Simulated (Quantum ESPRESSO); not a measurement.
# How cutoff, mesh and threshold together moves the magnetism of FeCo (Wairauite), part 2 of 2

Wanted: the cheapest choice of cutoff, mesh and threshold together that holds the magnetic results of FeCo (Wairauite).

Quantum ESPRESSO 7.5; PBEsol; plane waves with PseudoDojo 0.4.1 SR PBEsol standard potentials, no spin-orbit coupling (settings of the first rung).

So far, largest spin moment in the atom's sphere (μB): step 2 (rung 1, start ferro ++) 3.01; step 3 (rung 1, start antiferro q=(0,1/2,1/2) +-+-) 2.79; step 4 (rung 2, start ferro ++) 2.94; step 5 (rung 2, start antiferro q=(0,1/2,1/2) +-+-) 2.85; step 6 (rung 3, start ferro ++) 2.87.

## Step 7: Rung 3, start antiferro q=(0,1/2,1/2) +-+-

Input file pw.in:

```
&CONTROL
  calculation = 'scf'
  prefix = 'pwscf'
  outdir = './tmp'
  pseudo_dir = './pseudo'
  disk_io = 'nowf'
  tprnfor = .true.
  tstress = .true.
/
&SYSTEM
  ibrav = 0
  nat = 4
  ntyp = 4
  ecutwfc = 96
  nbnd = 43
  occupations = 'smearing'
  smearing = 'fd'
  degauss = 0.00367493
  nspin = 2
  starting_magnetization(1) = 0.175
  starting_magnetization(2) = -0.175
  starting_magnetization(3) = 0.1176
  starting_magnetization(4) = -0.1176
/
&ELECTRONS
  conv_thr = 8d-09
  electron_maxstep = 150
  mixing_beta = 0.3
/
ATOMIC_SPECIES
Fe1    55.8450 Fe.upf
Fe2    55.8450 Fe.upf
Co1    58.9332 Co.upf
Co2    58.9332 Co.upf
CELL_PARAMETERS angstrom
   2.8570000000    0.0000000000    0.0000000000
   0.0000000000    5.7140000000    0.0000000000
   0.0000000000    2.8570000000    2.8570000000
ATOMIC_POSITIONS crystal
Fe1     0.5000000000    0.0000000000    0.5000000000
Fe2     0.5000000000    0.5000000000    0.5000000000
Co1     0.0000000000    0.0000000000    0.0000000000
Co2     0.0000000000    0.5000000000    0.0000000000
K_POINTS automatic
10 5 10 0 0 0
```

Command:

```
$ OMP_NUM_THREADS=1 mpirun -n 2 pw.x -nk 2 -in pw.in > pw.out
```

The program printed:

```text
     [... lines left out ...]
Program PWSCF v.7.5 starts
     [... lines left out ...]
     number of atoms/cell      =            4
     [... lines left out ...]
     number of electrons       =        66.00
     number of Kohn-Sham states=           43
     kinetic-energy cutoff     =      96.0000  Ry
     charge density cutoff     =     384.0000  Ry
     scf convergence threshold =      8.0E-09
     [... lines left out ...]
      8 Sym. Ops., with inversion, found
     [... lines left out ...]
     number of k points=   108  Fermi-Dirac smearing, width (Ry)=  0.0037
     [... lines left out ...]
     iteration # 22     ecut=    96.00 Ry     beta= 0.30
     [... lines left out ...]
     Magnetic moment per site  (integrated on atomic sphere of radius R)
     atom   1 (R=0.357)  charge= 14.3194  magn=  2.8311
     atom   2 (R=0.357)  charge= 14.3194  magn= -2.8311
     atom   3 (R=0.357)  charge= 15.5817  magn=  0.6208
     atom   4 (R=0.357)  charge= 15.5817  magn= -0.6208
     [... lines left out ...]
     the Fermi energy is    17.9462 ev
!    total energy              =   -1112.11004894 Ry
     estimated scf accuracy    <          2.4E-09 Ry
     smearing contrib. (-TS)   =      -0.00313380 Ry
     [... lines left out ...]
     total magnetization       =     0.00 Bohr mag/cell
     absolute magnetization    =     7.13 Bohr mag/cell
     convergence has been achieved in  22 iterations
     [... lines left out ...]
     Total force =     0.000000     Total SCF correction =     0.000000
     [... lines left out ...]
          total   stress  (Ry/bohr**3)                   (kbar)     P=     -143.25
     [... lines left out ...]
```

It took 5.6 min on 2 MPI ranks of AMD EPYC 9R45, shared host; peak memory 0.93 GiB; 11 min of CPU time.

Read from the output:

```
magnetization  : 0 μB
final state    : antiferromagnetic
largest moment : 2.831 μB
```

## Step 8: Rung 4, start ferro ++

Input file pw.in:

```
&CONTROL
  calculation = 'scf'
  prefix = 'pwscf'
  outdir = './tmp'
  pseudo_dir = './pseudo'
  disk_io = 'nowf'
  tprnfor = .true.
  tstress = .true.
/
&SYSTEM
  ibrav = 0
  nat = 2
  ntyp = 2
  ecutwfc = 125
  nbnd = 26
  occupations = 'smearing'
  smearing = 'fd'
  degauss = 0.00367493
  nspin = 2
  starting_magnetization(1) = 0.175
  starting_magnetization(2) = 0.1176
/
&ELECTRONS
  conv_thr = 2d-10
  electron_maxstep = 150
  mixing_beta = 0.3
/
ATOMIC_SPECIES
Fe     55.8450 Fe.upf
Co     58.9332 Co.upf
CELL_PARAMETERS angstrom
   2.8570000000    0.0000000000    0.0000000000
   0.0000000000    2.8570000000    0.0000000000
   0.0000000000    0.0000000000    2.8570000000
ATOMIC_POSITIONS crystal
Fe      0.5000000000    0.5000000000    0.5000000000
Co      0.0000000000    0.0000000000    0.0000000000
K_POINTS automatic
12 12 12 0 0 0
```

The program printed:

```text
     [... lines left out ...]
Program PWSCF v.7.5 starts
     [... lines left out ...]
     number of atoms/cell      =            2
     [... lines left out ...]
     number of electrons       =        33.00
     number of Kohn-Sham states=           26
     kinetic-energy cutoff     =     125.0000  Ry
     charge density cutoff     =     500.0000  Ry
     scf convergence threshold =      2.0E-10
     [... lines left out ...]
     48 Sym. Ops., with inversion, found
     [... lines left out ...]
     number of k points=    84  Fermi-Dirac smearing, width (Ry)=  0.0037
     [... lines left out ...]
     iteration # 13     ecut=   125.00 Ry     beta= 0.30
     [... lines left out ...]
     Magnetic moment per site  (integrated on atomic sphere of radius R)
     atom   1 (R=0.357)  charge= 14.3439  magn=  2.8591
     atom   2 (R=0.357)  charge= 15.5429  magn=  1.8078
     [... lines left out ...]
     the Fermi energy is    18.1892 ev
!    total energy              =    -556.09720242 Ry
     estimated scf accuracy    <          6.1E-11 Ry
     smearing contrib. (-TS)   =      -0.00071676 Ry
     [... lines left out ...]
     total magnetization       =     4.57 Bohr mag/cell
     absolute magnetization    =     4.82 Bohr mag/cell
     convergence has been achieved in  13 iterations
     [... lines left out ...]
     Total force =     0.000000     Total SCF correction =     0.000000
     [... lines left out ...]
          total   stress  (Ry/bohr**3)                   (kbar)     P=     -111.58
     [... lines left out ...]
```

It took 50 s on 2 MPI ranks; peak memory 0.42 GiB; 1.7 min of CPU time.

This step gave:

- magnetization: 4.569 μB
- final state: ferromagnetic
- largest moment: 2.859 μB

## Step 9: Rung 4, start antiferro q=(0,1/2,1/2) +-+-

Input file pw.in:

```
&CONTROL
  calculation = 'scf'
  prefix = 'pwscf'
  outdir = './tmp'
  pseudo_dir = './pseudo'
  disk_io = 'nowf'
  tprnfor = .true.
  tstress = .true.
/
&SYSTEM
  ibrav = 0
  nat = 4
  ntyp = 4
  ecutwfc = 125
  nbnd = 43
  occupations = 'smearing'
  smearing = 'fd'
  degauss = 0.00367493
  nspin = 2
  starting_magnetization(1) = 0.175
  starting_magnetization(2) = -0.175
  starting_magnetization(3) = 0.1176
  starting_magnetization(4) = -0.1176
/
&ELECTRONS
  conv_thr = 4d-10
  electron_maxstep = 150
  mixing_beta = 0.3
/
ATOMIC_SPECIES
Fe1    55.8450 Fe.upf
Fe2    55.8450 Fe.upf
Co1    58.9332 Co.upf
Co2    58.9332 Co.upf
CELL_PARAMETERS angstrom
   2.8570000000    0.0000000000    0.0000000000
   0.0000000000    5.7140000000    0.0000000000
   0.0000000000    2.8570000000    2.8570000000
ATOMIC_POSITIONS crystal
Fe1     0.5000000000    0.0000000000    0.5000000000
Fe2     0.5000000000    0.5000000000    0.5000000000
Co1     0.0000000000    0.0000000000    0.0000000000
Co2     0.0000000000    0.5000000000    0.0000000000
K_POINTS automatic
12 6 12 0 0 0
```

The program printed:

```text
     [... lines left out ...]
Program PWSCF v.7.5 starts
     [... lines left out ...]
     number of atoms/cell      =            4
     [... lines left out ...]
     number of electrons       =        66.00
     number of Kohn-Sham states=           43
     kinetic-energy cutoff     =     125.0000  Ry
     charge density cutoff     =     500.0000  Ry
     scf convergence threshold =      4.0E-10
     [... lines left out ...]
      8 Sym. Ops., with inversion, found
     [... lines left out ...]
     number of k points=   175  Fermi-Dirac smearing, width (Ry)=  0.0037
     [... lines left out ...]
     iteration # 24     ecut=   125.00 Ry     beta= 0.30
     [... lines left out ...]
     Magnetic moment per site  (integrated on atomic sphere of radius R)
     atom   1 (R=0.357)  charge= 14.3188  magn=  2.8358
     atom   2 (R=0.357)  charge= 14.3188  magn= -2.8358
     atom   3 (R=0.357)  charge= 15.5822  magn=  0.5983
     atom   4 (R=0.357)  charge= 15.5822  magn= -0.5984
     [... lines left out ...]
     the Fermi energy is    17.9445 ev
!    total energy              =   -1112.11036737 Ry
     estimated scf accuracy    <          1.5E-10 Ry
     smearing contrib. (-TS)   =      -0.00322293 Ry
     [... lines left out ...]
     total magnetization       =    -0.00 Bohr mag/cell
     absolute magnetization    =     7.09 Bohr mag/cell
     convergence has been achieved in  24 iterations
     [... lines left out ...]
     Total force =     0.000000     Total SCF correction =     0.000000
     [... lines left out ...]
          total   stress  (Ry/bohr**3)                   (kbar)     P=     -143.11
     [... lines left out ...]
```

The job ended after 17 min (2 MPI ranks; peak memory 2 GiB).

Numbers from this step:

```
magnetization  : 0 μB
final state    : antiferromagnetic
largest moment : 2.836 μB
```

## Step 10: What a mistake does

As a test, an input with a fault in it is run.

Input file pw.in:

```
&CONTROL
  calculation = 'scf'
  prefix = 'pwscf'
  outdir = './tmp'
  pseudo_dir = './pseudo'
  disk_io = 'nowf'
  tprnfor = .true.
  tstress = .true.
/
&SYSTEM
  ibrav = 0
  nat = 2
  ntyp = 2
  encut = 500
  ecutwfc = 96
  nbnd = 26
  occupations = 'smearing'
  smearing = 'fd'
  degauss = 0.00367493
  nspin = 2
  starting_magnetization(1) = 0.175
  starting_magnetization(2) = 0.1176
/
&ELECTRONS
  conv_thr = 4d-09
  electron_maxstep = 60
  mixing_beta = 0.3
/
ATOMIC_SPECIES
Fe     55.8450 Fe.upf
Co     58.9332 Co.upf
CELL_PARAMETERS angstrom
   2.8570000000    0.0000000000    0.0000000000
   0.0000000000    2.8570000000    0.0000000000
   0.0000000000    0.0000000000    2.8570000000
ATOMIC_POSITIONS crystal
Fe      0.5000000000    0.5000000000    0.5000000000
Co      0.0000000000    0.0000000000    0.0000000000
K_POINTS automatic
12 12 12 0 0 0
```

The program printed:

```text
     [... lines left out ...]
Program PWSCF v.7.5 starts
     Error in routine  read_namelists (1):
      bad line in namelist &system: "  encut = 500" (error could be in the previous line)
 %%%%%%%%%%%%%%%%%%%%%%%%%%%%%%%%%%%%%%%%%%%%%%%%%%%%%%%%%%%%%%%%%%%%%%%%%%%%%%
     stopping ...
```

Wall time 0.62 s (2 MPI ranks); peak memory 0.05 GiB.

The input was rejected at the start.

The program's message: “read_namelists (1): bad line in namelist &system: " encut = 500" (error could be in the previous line)”

The fault put into the input: a keyword of another program.

## Step 11: The rungs together

Ladder, by row:

```tsv
rung	cutoff (eV)	mesh	state from the first start	state from the second start	second less first (meV a seeded atom)	moment, first (μB)	moment, second (μB)	CPU time (s)
1	721	4x4x4	ferromagnetic	antiferromagnetic	262.6	3.01	2.786	76.4
2	980	6x6x6	ferromagnetic	antiferromagnetic	288.6	2.941	2.851	136.2
3	1306	10x10x10	ferromagnetic	antiferromagnetic	286	2.874	2.831	714.3
4	1701	12x12x12	ferromagnetic	antiferromagnetic	285.8	2.859	2.836	2196
```

## Step 12: What came out

```
range of the largest moment, first start             : 2.86 to 3.01 μB; second start 2.79 to 2.85 μB
range of CPU time                                    : 76 s to 37 min
range of the energy difference                       : 263 to 289 meV a seeded atom
first rung that agrees with the last (margins below) : 3
```

**Reading.** From rung 3 on the states are those of the last rung, the moments stay within 0.05 μB of it and the difference within 14 meV; rung 3 took 33 % of its CPU time.

[Logs and program files are shortened in this print: banners, set-up blocks, solver, clock and traceback lines can be left out without a mark of their own.]

[Logs are printed without paths, hosts, clocks, repeated set-up lines and the standing remarks that a program may print on its own settings, such as how far it seeks lower states.]

[Hosts, paths, dates, database ids (printed as entryN), source tags and the programs' standing remarks are cut or masked in the printed files.]

[Where a cell is said to come from a database of computed structures, the database is the Materials Project.]
